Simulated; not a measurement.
# WS2 (Tungstenite): convergence and level of theory in optics, part 2 of 2

Aim: to see which settings the spectrum of WS2 (Tungstenite) depends on, and what each costs. The cell comes from an older database entry, whose edges can differ from later determinations, mostly by under a per cent.

DFT, PBE, plane-wave PAW, default files, scalar-relativistic, independent-particle optical response without local fields.

So far. Step 4 (Hybrid HSE06): Against “base functional on a coarse mesh, 7×7×2”: ε∞ goes from 12.1 to 9.76 and the least direct gap goes from 2.25 to 2.88 eV, at 293 times that run's time. Step 5 (Functional LDA): ε∞ goes from 12.6 to 12.9, the least direct gap goes from 1.74 to 1.72 eV, the onset goes from 1.74 to 1.72 eV and the main peak goes from 2.73 to 2.69 eV, at about the same cost.

The database entry behind the starting cell differs from later determinations by our own check (an axis about 1.4 % long against later determinations), so it need not match the best structure at ambient conditions.

In doubt: masses and optical values from hybrid runs of this build are listed as unsure, which bears on optical spectra.

## (6) Functional r2SCAN (continued)

Level of this step: DFT, r2SCAN, plane-wave PAW, default files, scalar-relativistic, independent-particle optical response without local fields.

The runs together, line E ∥ x or y. The Im ε, E ∥ x or y by photon energy; read off at these points:

| photon energy (eV) | base run | functional r2SCAN |
| --- | --- | --- |
| 1.50 | 5.3e-4 | 0 |
| 2.00 | 6.93 | 5.12 |
| 2.50 | 14.1 | 8.98 |
| 2.75 | 23.4 | 17.5 |
| 2.90 | 21.5 | 22.2 |
| 3.00 | 20.4 | 21.3 |
| 3.50 | 17.1 | 17.3 |
| 4.00 | 9.41 | 11.8 |
| 4.50 | 15.5 | 11.4 |
| 4.60 | 16.6 | 12.1 |
| 4.90 | 14.3 | 15.3 |
| 5.00 | 13.3 | 14.7 |
| 5.50 | 10.5 | 10.9 |
| 6.00 | 10.8 | 9.26 |
| 6.50 | 8.94 | 9.36 |
| 7.00 | 6.91 | 7.93 |
| 7.50 | 5.89 | 5.87 |
| 8.00 | 4.07 | 5.10 |
| 8.50 | 4.80 | 3.66 |
| 9.00 | 3.81 | 3.97 |
| 9.50 | 4.56 | 3.35 |
| 10.00 | 4.38 | 3.72 |
| 10.50 | 3.78 | 4.66 |
| 11.00 | 4.19 | 3.64 |
| 11.50 | 4.53 | 3.89 |
| 12.00 | 2.99 | 5.10 |
| 12.50 | 2.97 | 3.51 |
| 13.00 | 2.70 | 3.06 |
| 13.50 | 2.26 | 2.82 |
| 14.00 | 2.36 | 2.53 |
| 14.50 | 1.89 | 2.29 |
| 15.00 | 1.41 | 2.20 |
| 15.50 | 1.38 | 1.57 |
| 16.00 | 1.43 | 1.34 |
| 16.50 | 0.957 | 1.21 |
| 17.00 | 0.776 | 1.16 |
| 17.50 | 0.730 | 0.858 |
| 18.00 | 0.586 | 0.749 |
| 18.50 | 0.506 | 0.641 |
| 19.00 | 0.366 | 0.541 |
| 19.50 | 0.312 | 0.460 |
| 20.00 | 0.253 | 0.359 |

ε∞ goes from 12.6 to 11.7, the least direct gap goes from 1.74 to 1.86 eV, the onset goes from 1.74 to 1.86 eV and the main peak goes from 2.73 to 2.91 eV, at 1.3 times the base run's time.

## (7) Static response with local fields, r2SCAN

A static field by perturbation theory: the induced potential is included, and the Born charges come with it.

This step: DFT, r2SCAN, plane-wave PAW, default files, scalar-relativistic, static field response by perturbation theory with local fields.

input.yaml

```yaml
crystal:
  lattice:
    - [3.18, 0.0, 0.0]
    - [-1.59, 2.753960784, 0.0]
    - [0.0, 0.0, 12.5]
  atoms:
    - { symbol: W, position: [0.6666666667, 0.3333333333, 0.75] }
    - { symbol: W, position: [0.3333333333, 0.6666666667, 0.25] }
    - { symbol: S, position: [0.6666666667, 0.3333333333, 0.375] }
    - { symbol: S, position: [0.3333333333, 0.6666666667, 0.875] }
    - { symbol: S, position: [0.6666666667, 0.3333333333, 0.125] }
    - { symbol: S, position: [0.3333333333, 0.6666666667, 0.625] }
kpoints:
  mp_grid: { grid: [8, 8, 2] }
scf:
  occupations: { method: fixed }
hamiltonian:
  xc: r2scan
  pseudopotentials: { kind: paw }
dielectric: {}
```

On the command line:

```bash
dft run input.yaml --threads 4 --pin off --max-ram 8192MiB --backend cpu --events-out ev --progress --plain --runs-dir out
```

Numbers of over 12 decimals in the logs are rounded to 6 here.

Log:

```text
[...]
Crystal: 6 atoms, lattice volume = 109.470 Å³
Basis set: ecut = 500 eV, 2775 PW (Γ), exchange–correlation on 96×96×384 points (64 copies of the dense FFT grid, shifted against one another)
Bands: 32, of which v1, the nominal top of the filled ones, is band 26 counted from 1 (25 counted from 0)
[...]
k-points: 42 of 128 (irreducible under 2 space group operations, time reversal used)
[...]
SCF 1 converged in 9 iterations: F = -24423.285471 eV  dr2 = 1.03e-11
[...]
DFPT response loops at Γ: preconditioner auto → Resta (q_TF=auto, 2.410 Å⁻¹)  ε∞=6.8 (no band partly filled); β = 1.00, the filter's whole step (`scf.mixing.beta` (0.50) is not read by the response loops at its default; to damp them type it under 1.00, their step now; it binds the ground state too); Broyden in place of MSR1
[...]
Bands: 27, of which v1, the nominal top of the filled ones, is band 26 counted from 1 (25 counted from 0)
k-points: 20 of 128 (irreducible under 8 space group operations)
[...]
SCF 1 converged in 4 iterations: F = -24423.194450 eV  dr2 = 8.40e-8
[...]
SCF converged after 9 iterations
Free energy (F): -24423.285471 eV
[...]
Fermi energy:    11.139049 eV
[...]
ε∞ (high-frequency dielectric tensor):
[...]
solved inside a basis spanned on kpoints, on 8×8×2 k-points, its susceptibility summed on 16×16×4: ε∞ is read to err by 5.9e-2, Z* by 2.1e-2 e (field_mesh: kpoints solves on kpoints); Z* is corrected for what the basis lacks
```

Wall time 2 min (4 threads of Arm Neoverse V1, shared host); peak memory 1.7 GiB; 7.4 min of CPU time.

Numbers from this step:

| Quantity | Value |
| --- | --- |
| electronic dielectric constant ε∞, mean over x, y and z (by symmetry where fewer were run) | 10.68 |

ε∞ with local fields:

```
13.33  0.00  0.00
 0.00 13.33  0.00
 0.00  0.00  5.40
```

Diagonal elements. Born, by row:

| atom | Z*xx (e) | Z*yy (e) | Z*zz (e) |
| --- | --- | --- | --- |
| W1 | -0.399 | -0.399 | -0.327 |
| W2 | -0.399 | -0.399 | -0.327 |
| S3 | 0.2 | 0.2 | 0.163 |
| S4 | 0.2 | 0.2 | 0.163 |
| S5 | 0.2 | 0.2 | 0.163 |
| S6 | 0.2 | 0.2 | 0.163 |

The principal values of the ε∞ with local fields are 5.40, 13.33 and 13.33.

## (8) The ladder

Missteps, static runs and runs along another axis are left out of this table.

Times are for 4 threads of Arm Neoverse V1, shared host. Results by setting:

| no. | run | electronic dielectric constant ε∞, mean over x, y and z (by symmetry where fewer were run) | least direct gap on the mesh (eV) | time | memory (GiB) |
| --- | --- | --- | --- | --- | --- |
| 1 | spectrum | 12.57 | 1.739 | 71 s | 1.2 |
| 2 | base functional on a coarse mesh, 7×7×2 (k not converged) | 12.11 | 2.246 | 3 s | 0.39 |
| 3 | hybrid HSE06 (k not converged) | 9.764 | 2.880 | 15 min | 1.6 |
| 4 | functional LDA | 12.92 | 1.716 | 72 s | 1.2 |
| 5 | functional r2SCAN | 11.65 | 1.862 | 96 s | 1.5 |

## (9) Summary of results

```json
{"electronic dielectric constant ε∞, mean over x, y and z (by symmetry where fewer were run) (independent particles)": "12.6", "absorption onset, first axis (α over 10⁴ cm⁻¹, or the direct gap if that lies higher)": "1.74 eV", "main peak of Im epsilon, first axis": "2.73 eV", "photocurrent from vertical transitions in a film 500 nm thick on a perfect mirror (two passes), AM1.5G, no front reflection, all carriers collected": "21.4 mA/cm²", "electronic dielectric constant ε∞, mean over x, y and z (by symmetry where fewer were run) (static response with local fields, r2SCAN)": "10.7"}
```

**Reading.** ε∞ moves most in “hybrid HSE06, against base functional on a coarse mesh, 7×7×2” (-19 %), “functional r2SCAN” (-7 %) and “functional LDA” (+3 %). Lines 0.1 eV wide carry a tail of absorption under the direct gap, past the threshold already at 1.68 eV. Across the runs of step 8 the electronic dielectric constant ε∞, mean over x, y and z (by symmetry where fewer were run) runs from 9.76 (hybrid HSE06 (k not converged)) to 12.9 (functional LDA), while the wall time spans a factor of 293. In the base spectrum excitons and phonon-assisted transitions are missing, and so are local fields; PBE gaps are as a rule too small, which pulls the onset down and ε∞ up. In the base run ε includes the program's bounded estimate of what the bands above those summed add. Spin-orbit coupling is left out although heavy atoms are present. Besides steps told in other documents, this task had 1 step that ran out of time; those not told in a step above aren't shown.

[Logs are printed without paths, hosts, clocks, repeated set-up lines and the standing remarks that a program may print on its own settings, such as how far it seeks lower states.]

[Hosts, paths, dates, database ids (printed as entryN), source tags and the programs' standing remarks are cut or masked in the printed files.]
